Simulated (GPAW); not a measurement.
# Core-hole calculation of the Si K edge in Si2W (P6_222), part 2 of 2

Aim: the dependence of the Si K near-edge features of Si2W (P6_222) on volume.

GPAW 26.7.0; X-ray absorption from dipole matrix elements to empty bands, plane-wave PAW LDA.

So far. Step 10 (Spectrum with XCH, Si atom 4): The scaled spectrum changes by 4 % r.m.s. The highest intensity below 16 eV goes from 5.1 eV (1.85) to 4.9 eV (1.91).

## 12. Spectrum with XCH, Si atom 4

Changed against the first core-hole run: volume scale from 1 to 1.06.

Contents of xas.py:

```python
import numpy as np
from ase import Atoms
from ase.parallel import parprint, paropen
from gpaw import GPAW, PW, FermiDirac, Mixer, MixerDif, setup_paths
from gpaw.test import gen
setup_paths.insert(0, '.')
gen('Si', name='fch1s', xcname='LDA', corehole=(1, 0, 1), write_xml=True)
from gpaw.mpi import world
world.barrier()

atoms = Atoms('W3Si6',
    cell=[[-2.35370094, -4.07672962, 0],
     [-4.70740189, 0, 0],
     [0, 0, -6.78371046]],
    scaled_positions=[[0, 0.5, 0.5],
     [0.5, 0, 0.16666667],
     [0.5, 0.5, 0.83333333],
     [0.836374, 0.836374, 0.83333333],
     [0.836374, 0.327252, 0.16666667],
     [0.672748, 0.163626, 0.5],
     [0.163626, 0.163626, 0.83333333],
     [0.163626, 0.672748, 0.16666667],
     [0.327252, 0.836374, 0.5]],
    pbc=True)
atoms.calc = calc = GPAW(legacy_gpaw=True, mode=PW(430, force_complex_dtype=True), xc='LDA', setups={3: 'fch1s'},
    kpts={'size': (6, 6, 4), 'gamma': True}, occupations=FermiDirac(0.1),
    charge=-1, mixer=Mixer(0.1, 5, 50), maxiter=150,
    convergence={'density': 0.0001, 'eigenstates': 1e-6}, txt='scf.txt')
energy = atoms.get_potential_energy() + calc.get_reference_energy()
ef = calc.get_fermi_level()
out = dict(energy=energy, fermi=ef, forces=atoms.get_forces().tolist())
parprint(f'all-electron energy {energy:.4f} eV, Fermi level {ef:.4f} eV')
ev = np.array([[calc.get_eigenvalues(k, s) for k in range(len(calc.get_ibz_k_points()))] for s in range(calc.get_number_of_spins())])
out['homo'], out['lumo'], out['counts'] = ev[ev < ef].max(), ev[ev > ef].min(), sorted(set((ev < ef).sum((0, 2)).tolist()))
out['filled'] = (ev[:, 0] < ef).sum(1).tolist()

from ase.units import Ha
from gpaw.xas import dipole_matrix_elements
nb = int(calc.get_number_of_electrons() / 2) + 95
top, nb = nb, nb + 8 + nb // 12
nscf = calc.fixed_density(kpts={'size': (8, 8, 5), 'gamma': True}, nbands=nb,
    convergence={'bands': top, 'eigenstates': 5e-3}, maxiter=60, txt='nscf.txt')
cell = atoms.cell.array
ops = [cell.T @ U.T @ np.linalg.inv(cell.T) for U in nscf.wfs.kd.symmetry.op_scc]
E = np.arange(-6, 34, 0.1)
fwhm = np.interp(E, [4, 25], [0.9, 3.5])
Y, X, zero, highest = 0, 0, 1e9, 1e9
for spin in range(nscf.get_number_of_spins()):
    wfs = nscf.wfs
    mine = wfs.bd.get_slice()  # this rank's bands
    A = dipole_matrix_elements(wfs.setups[3])
    eps = np.zeros((wfs.kd.nibzkpts, nb))
    d = np.zeros((3, A.shape[1], wfs.kd.nibzkpts, nb), complex)
    for kpt in wfs.kpt_u:
        if kpt.s == spin and 3 in kpt.P_ani:
            eps[kpt.k, mine] = kpt.eps_n * Ha
            d[:, :, kpt.k, mine] = (kpt.weight * wfs.nspins / 2) ** 0.5 * np.inner(A, kpt.P_ani[3])
    world.sum(eps)
    world.sum(d)
    T = np.einsum('amkn,bmkn->abkn', d, d.conj()).real
    T = sum(np.einsum('ai,ijkn,bj->abkn', R, T, R) for R in ops) / len(ops)
    empty = eps > ef
    zero, highest = min(zero, eps[empty].min()), min(highest, eps[:, top - 1].min())
    lines = [(eps, T, empty)] if spin == 0 else lines + [(eps, T, empty)]
for eps, T, empty in lines:
    f = np.einsum('aakn->akn', T).reshape(3, -1)
    x = eps.ravel() - zero
    w = np.interp(x, E, fwhm) / 2.35482
    g = np.exp(-0.5 * ((E[:, None] - x) / w) ** 2) / (w * (2 * np.pi) ** 0.5)
    Y = Y + (f * empty.ravel()) @ g.T
    X = X + (f * ~empty.ravel()) @ g.T
out.update(E=E.round(2).tolist(), xas=Y.tolist(), xes=X.tolist(), zero=zero, valid=highest - zero, nk=len(eps), nb=nb)
for i in range(0, len(E), 10):
    parprint(f'{E[i]:7.2f}', *(f'{v:10.3e}' for v in Y[:, i]))
import json
with paropen('out.json', 'w') as f:
    json.dump(out, f)
```

The run is started by

```bash
> OMP_NUM_THREADS=1 mpirun -n 4 gpaw python xas.py
```

Elapsed: 2.3 min, on 4 MPI ranks of AMD EPYC 9R14 (Zen 4), shared host; peak memory 0.74 GiB.

```tsv
E (eV)	first run	this run
-2.0	0.00	0.00
-1.0	0.01	0.00
0.0	0.71	0.69
1.0	1.44	1.49
2.0	1.24	1.34
3.0	1.30	1.37
4.0	1.51	1.70
5.0	1.85	1.95
6.0	1.72	1.61
7.0	1.14	0.98
8.0	0.95	0.90
9.0	0.90	0.86
10.0	0.84	0.82
11.0	0.76	0.73
12.0	0.68	0.67
13.0	0.70	0.73
14.0	0.75	0.74
15.0	0.73	0.71
16.0	0.70	0.69
17.0	0.68	0.66
18.0	0.65	0.63
19.0	0.61	0.59
20.0	0.56	0.57
21.0	0.55	0.58
22.0	0.57	0.60
23.0	0.59	0.63
24.0	0.63	0.67
25.0	0.67	0.71
26.0	0.72	0.73
27.0	0.75	0.75
28.0	0.77	0.77
29.0	0.77	0.79
30.0	0.78	0.82
31.0	0.80	0.84
```

Against the first run the r.m.s. difference is 7 %. The highest intensity below 16 eV goes from 5.1 eV (1.85) to 4.8 eV (1.96).

The photon energy of the zero moves by -0.07 eV.

## 13. The volumes side by side

```tsv
volume	nearest distance (Å)	shift of the zero (eV)	maximum 1 (eV above own zero)	maximum 2 (eV above own zero)	maximum 3 (eV above own zero)	maximum 4 (eV above own zero)
0.94	2.522	+0.06	0.7	3.0	5.2	14.6
0.97	2.549	+0.03	0.8	2.9	5.2	14.3
1	2.575	+0.00	0.8	2.8	5.1	14.1
1.03	2.600	-0.03	0.8	2.7	4.9	13.8
1.06	2.625	-0.07	0.8	2.6	4.8	13.6
```

The curves, each shifted by its zero's change so that they share one photon-energy axis, counted from the zero at V × 1:

```tsv
E (eV)	V × 0.94	V × 0.97	V × 1	V × 1.03	V × 1.06
-2.0	0.00	0.00	0.00	0.00	0.00
-1.0	0.00	0.00	0.01	0.01	0.01
0.0	0.64	0.67	0.71	0.76	0.80
1.0	1.40	1.42	1.44	1.45	1.47
2.0	1.16	1.20	1.24	1.28	1.34
3.0	1.22	1.26	1.30	1.33	1.36
4.0	1.30	1.40	1.51	1.63	1.74
5.0	1.73	1.79	1.85	1.91	1.95
6.0	1.72	1.74	1.72	1.65	1.56
7.0	1.35	1.25	1.14	1.04	0.96
8.0	1.05	0.99	0.95	0.92	0.90
9.0	0.97	0.93	0.90	0.87	0.85
10.0	0.88	0.86	0.84	0.83	0.82
11.0	0.81	0.79	0.76	0.74	0.72
12.0	0.72	0.70	0.68	0.67	0.67
13.0	0.68	0.69	0.70	0.72	0.73
14.0	0.74	0.75	0.75	0.75	0.74
15.0	0.75	0.74	0.73	0.72	0.71
16.0	0.72	0.71	0.70	0.69	0.68
17.0	0.69	0.68	0.68	0.67	0.66
18.0	0.67	0.66	0.65	0.64	0.63
19.0	0.65	0.63	0.61	0.60	0.58
20.0	0.59	0.58	0.56	0.56	0.57
21.0	0.55	0.54	0.55	0.56	0.58
22.0	0.53	0.55	0.57	0.59	0.61
23.0	0.55	0.57	0.59	0.62	0.64
24.0	0.57	0.60	0.63	0.65	0.67
25.0	0.61	0.64	0.67	0.69	0.71
26.0	0.67	0.70	0.72	0.73	0.74
27.0	0.72	0.74	0.75	0.75	0.75
28.0	0.76	0.77	0.77	0.76	0.77
29.0	0.78	0.77	0.77	0.78	0.79
30.0	0.78	0.78	0.78	0.80	0.82
31.0	0.78	0.79	0.80	0.82	0.84
```

## 14. Summary of results

```json
{"absorber and edge": "Si K, atom 4 of the ground-state input (counted from 1)", "surroundings": "2 Si at 2.57 Å, 2 W at 2.59 Å, 1 Si at 2.62 Å, 3 W at 2.65 to 2.69 Å, 2 Si at 2.69 Å and 4 Si at 3.17 to 3.23 Å (14-fold, site symmetry 2)", "highest intensity below 16 eV": "5.1 eV above the zero, height 1.85", "photon energy of the zero, with the added terms": "1829.6 eV (raw 1844.5 eV; LDA puts this hole about 8 eV below PBE, itself good to a few eV)"}
```

In words: From V × 0.94 to V × 1.06 the nearest distance grows by 0.103 Å and the zero moves by -0.12 eV. Above their own zero, the maxima move from 0.7 to 0.8 eV, from 3.0 to 2.6 eV, from 5.2 to 4.8 eV and from 14.6 to 13.6 eV. The one highest in energy moves most, in the direction that the rule ΔE·R² ≈ constant for scattering resonances gives. The Si K edge of atom 4, with 2 Si at 2.57 Å, 2 W at 2.59 Å, 1 Si at 2.62 Å, 3 W at 2.65 to 2.69 Å, 2 Si at 2.69 Å and 4 Si at 3.17 to 3.23 Å (14-fold, site symmetry 2), has its highest intensity of the first 16 eV at 5.1 eV above the zero, near 1835 eV in photon energy (LDA puts this hole about 8 eV below PBE, itself good to a few eV), 1.9 times the mean level of the first 20 eV (Gaussian full width 0.9 eV up to 4 eV, rising linearly to 3.5 eV at 25 eV). At the Si K edge of atom 4 polarisation matters most near 6.0 eV, where the curves differ by 0.5 on this scale. The holes are only 4.6 Å apart, so the shape is probably not converged with cell size; no larger cell was run here. Lifetime broadening is put in by hand, and intensities beyond about 20 eV depend on it and on the partial waves; weight that the partial waves miss at high energy is lost. The structure is a computed Materials Project entry and may be a hypothetical form.

[Logs are printed without paths, hosts, clocks, repeated set-up lines and the standing remarks that a program may print on its own settings, such as how far it seeks lower states.]

[Hosts, paths, dates, database ids (printed as entryN), source tags and the programs' standing remarks are cut or masked in the printed files.]

[Lists of maxima count a maximum above −3 eV only where it reaches 4 % of the highest in the window and stands out from its surroundings by 2 % of it (1.5 % where it reaches 55 %); shoulders and weaker maxima are passed over, and of the rest the first, up to two pre-edge ones and the few strongest are named.]
